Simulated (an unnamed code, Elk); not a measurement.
# Optical response of a layer of HfSeS (model structure), part 3 of 3

Aim: how much light one layer of HfSeS (model structure) absorbs, and at which energies. The structure is a model built here, which may or may not match a known phase. The cell is first relaxed with the unnamed code.

Elk 11.2.3 (patched build); DFT, PBE, all-electron APW+lo, Dirac cores, scalar-relativistic bands, independent-particle optical response without local fields.

So far. Step 3 (Ground state): There is a gap, 0.84 eV on this mesh (points off the mesh can give less), so no carriers' term is needed.

### Step 4. Independent particles (continued)

The absorbance of the free sheet, E ∥ x has structure finer than the step of the table below, so its rows give means over 0.5 eV, whole bins alone (the curve runs from 0 to 15.0 eV). Peaks (eV: height): 2.14: 16.9, 6.15: 15.9, 12.11: 8.31.

Values under the direct gap are tails of Lorentzian lines. The absorbance of the free sheet, E ∥ x by photon energy; means over each step:

```
photon energy (eV)  absorbance of the free sheet, E ∥ x (%)
               0.5                                   0.0315
               1.0                                    0.182
               1.5                                     1.60
               2.0                                     11.6
               2.5                                     9.38
               3.0                                     4.61
               3.5                                     3.78
               4.0                                     4.96
               4.5                                     7.40
               5.0                                     11.6
               5.5                                     13.1
               6.0                                     14.8
               6.5                                     13.9
               7.0                                     12.7
               7.5                                     10.5
               8.0                                     10.5
               8.5                                     9.94
               9.0                                     9.43
               9.5                                     9.73
              10.0                                     8.71
              10.5                                     7.14
              11.0                                     6.12
              11.5                                     7.15
              12.0                                     7.47
              12.5                                     7.55
              13.0                                     6.55
              13.5                                     6.64
              14.0                                     5.97
              14.5                                     4.77
```

The Im polarisability per area, E ∥ x has structure finer than the step of the table below, so its rows give means over 0.5 eV, whole bins alone (the curve runs from 0 to 15.0 eV). Peaks (eV: height): 2.14: 15.1, 5.14: 5.12.

Values under the direct gap are tails of Lorentzian lines. Im polarisability per area, E ∥ x against photon energy; means over each step:

```
photon energy (eV)  Im polarisability per area, E ∥ x (Å)
               0.5                                 0.0897
               1.0                                  0.274
               1.5                                   1.62
               2.0                                   10.4
               2.5                                   6.71
               3.0                                   2.57
               3.5                                   1.77
               4.0                                   2.05
               4.5                                   2.79
               5.0                                   4.15
               5.5                                   4.32
               6.0                                   4.56
               6.5                                   3.93
               7.0                                   3.28
               7.5                                   2.48
               8.0                                   2.31
               8.5                                   2.05
               9.0                                   1.82
               9.5                                   1.79
              10.0                                   1.51
              10.5                                   1.15
              11.0                                  0.933
              11.5                                   1.05
              12.0                                   1.06
              12.5                                   1.03
              13.0                                  0.849
              13.5                                  0.830
              14.0                                  0.714
              14.5                                  0.544
```

Re polarisability per area, E ∥ x against photon energy:

```
photon energy (eV)  Re polarisability per area, E ∥ x (Å)
               0.0                                   5.67
               0.5                                   5.87
               1.0                                   6.64
               1.5                                   9.14
               2.0                                   10.8
               2.5                                  -2.24
               3.0                                 -0.562
               3.5                                   1.48
               4.0                                   2.33
               4.5                                   2.55
               5.0                                   3.19
               5.5                                   1.15
               6.0                                  0.683
               6.5                                 -0.411
               7.0                                 -0.941
               7.5                                  -1.12
               8.0                                 -0.927
               8.5                                  -1.08
               9.0                                 -0.900
               9.5                                  -1.10
              10.0                                  -1.23
              10.5                                  -1.08
              11.0                                 -0.888
              11.5                                 -0.767
              12.0                                 -0.608
              12.5                                 -0.882
              13.0                                 -0.902
              13.5                                 -0.931
              14.0                                 -0.885
              14.5                                 -0.848
```

### Step 5. What came out

- static polarisability along x: 5.67 Å
- strongest absorbance peak: 2.14 eV
- peak absorbance: 16.9 %

What this shows: At this level (PBE, independent particles) the HfSeS sheet has a static in-plane polarisability of 5.67 Å and absorbs 14.3 % of green light at normal incidence. In the base run the highest peak of the absorbance is 16.9 % of normally incident light, at 2.14 eV (E ∥ x, up to 15 eV). On the mesh the gap is 0.84 eV and the least direct gap 1.64 eV, so on this mesh the band edges lie at different points. Excitons and phonon-assisted transitions are missing, and so are local fields; PBE gaps are as a rule too small, which pulls the onset down and the polarisability up. Spin-orbit coupling is left out although heavy atoms are present. The sum runs over mesh points, so small or evenly spaced maxima can still be ripples of the mesh. In the base run the cell is 19.0 Å high, and the in-plane polarisability is (ε − 1) times that height over 4π; a run in another cell uses its own height. Besides steps told in other documents, this task had 3 steps that ran out of time; those not told in a step above aren't shown.

Run times and hardware (HfSeS, 3 atoms), all on 4 threads of Arm Neoverse V2, shared host:

| program | run | level | k-mesh | cutoff | wall time |
| --- | --- | --- | --- | --- | --- |
| unnamed code | cell relaxation | PBE | 12×12×1 | 420 eV | 20 s |

Each time is that of one step. Some steps read the files of earlier runs, which need not all be listed here.

[Machine, clock and banner lines and Python warnings are left out of the logs.]

[Logs are printed without paths, hosts, clocks, repeated set-up lines and the standing remarks that a program may print on its own settings, such as how far it seeks lower states.]

[Hosts, paths, dates, database ids (printed as entryN), source tags and the programs' standing remarks are cut or masked in the printed files.]
